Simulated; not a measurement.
Computed results, one entry a study.

**NaMgF3 (Neighborite, Pm-3m): the cell at rest**

It takes space group Pm-3m (No. 221, cubic). The conventional cell has a = 3.908 Å, b = 3.908 Å, c = 3.908 Å, α = 90.00°, β = 90.00°, γ = 90.00°. Nearest to Na lie 12 F at 2.76 Å. Mg has 6 F at 1.95 Å nearest. Nearest to F lie 2 Mg at 1.95 Å and 4 Na at 2.76 Å. Farther neighbours and most contacts between anions are not listed.

```yaml
method: DFT PBEsol, scalar-relativistic, plane waves, PAW; PAW set soft_1
program: unnamed code
settings_of_one_run: cutoff 420 eV, 8×8×8 k-mesh, fixed occupations, PAW set soft 1
cost: 3 runs, 14 s in all on 4 threads of Intel Xeon Platinum 8488C (Sapphire Rapids), shared host (the runs of this entry)
notes: The database entry behind the starting cell lists a temperature of 1273 K. The PAW files were made for PBE and serve the other functionals too.
space_group_after_relaxation_within_0p01_a: Pm-3m
lattice_constant_a: 3.908 Å
lattice_constant_b: 3.908 Å
lattice_constant_c: 3.908 Å
volume_per_atom: 11.9 Å³
gap_on_the_k_mesh: 5.99 eV
```

The forces vanish by symmetry and the pressure is 0.009 GPa, within the tolerances set. The cell now holds 11.94 Å³/atom. The relaxation keeps the symmetry of its start, so it says nothing on stability against lower symmetry.

[Logs are printed without paths, hosts, clocks, repeated set-up lines and the standing remarks that a program may print on its own settings, such as how far it seeks lower states.]

[Hosts, paths, dates, database ids (printed as entryN), source tags and the programs' standing remarks are cut or masked in the printed files.]
